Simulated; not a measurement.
## Liquid 96GeO2-4CaO (mol %) at 2500 K (71 atoms): a reference run and its variants

Density of this cell: 3.67 g/cm³. The cell holds 71 atoms: 23 Ge, 1 Ca and 47 O. Cell: a = 10.367 Å, b = 10.367 Å, c = 10.367 Å, α = 90.0°, β = 90.0°, γ = 90.0°. 71 atoms (23 Ge, 1 Ca, 47 O) placed at random at 3.67 g/cm³, melted at 4000 K for 10 ps at fixed volume with the Morse and Coulomb pair potential with partial charges (Pedone, Malavasi, Menziani, Cormack and Segre, J. Phys. Chem. B 110, 11780 (2006)). Snapshot at the end of a hold of 10 ps at 2500 K and fixed volume.

Geometry: as in the input.

Reference run: Kohn-Sham DFT, PBE, PAW (set soft_2), plane waves, cutoff 420 eV, Γ point, fermi-dirac smearing of 0.025 eV.

| Quantity | Value |
| --- | --- |
| r.m.s. force component | 2.735 eV/Å |
| pressure | 6.61 GPa |
| gap (highest filled to lowest empty level) | 0.3785 eV |
| SCF cycles | 11 |
| time | 2.6 min on 4 threads of Intel Xeon 6975P-C (Granite Rapids), shared host |

**Question.** The same geometry is run again with each of these changes. How far do the results move, and how long does each run take?
- own harder PAW set (930 eV)
- spin polarised
- functional r2SCAN (500 eV)
- functional RPBE
- cutoff 300 eV
- charge +1 (spin polarised)
- functional PBEsol

Each row is set against the plane-wave reference (Kohn-Sham DFT, PBE, PAW (set soft_2), plane waves; r.m.s. force component 2.73 eV/Å). Energies are set beside the reference only for runs with its functional, potentials and electron count. The program adds a Pulay correction for the finite basis to its stress, so pressure follows the cutoff otherwise than in a code without one. Times are for 4 threads of Intel Xeon 6975P-C (Granite Rapids), shared host. The reference's time includes Bader charges, ELF and grids, which some other runs skip.

```csv
run,"Δ force, r.m.s. (meV/Å)",share of r.m.s. force (%),Δ energy (meV/atom),Δ pressure (GPa),Δ gap (eV),cycles,time,host memory (GiB)
reference,-,-,-,-,-,11,2.6 min,1.6
own harder PAW set (930 eV),19.0,0.695,-,-0.149,0.0034,14,34 s,4.5
spin polarised §,0.015,6.0e-4,0,0,-1.0e-4,21,16 s,2.3
functional r2SCAN (500 eV),204,7.44,-,-5.64,0.453,10,20 s,3.2
functional RPBE,85.1,3.11,-,2.85,0.0612,11,8 s,1.6
cutoff 300 eV,85.5,3.13,340,0.617,-0.0271,10,5.2 s,1.1
charge +1 (spin polarised),247,9.04,-,-,-,28,27 s,2.5
functional PBEsol,122,4.46,-,-3.63,-0.0337,11,7.8 s,1.5
```

§ No starting moments were typed, so this run doesn't test for magnetism.

Among the changes of functional, dispersion, potentials or spin set against this reference that can be judged, functional r2SCAN (500 eV) moves the forces most, by 204 meV/Å r.m.s. (7.4 %). Left aside here: spin polarised (0.015 meV/Å). The setting cutoff 300 eV changes forces by 86 meV/Å r.m.s. 

[Logs are printed without paths, hosts, clocks, repeated set-up lines and the standing remarks that a program may print on its own settings, such as how far it seeks lower states.]

[Hosts, paths, dates, database ids (printed as entryN), source tags and the programs' standing remarks are cut or masked in the printed files.]
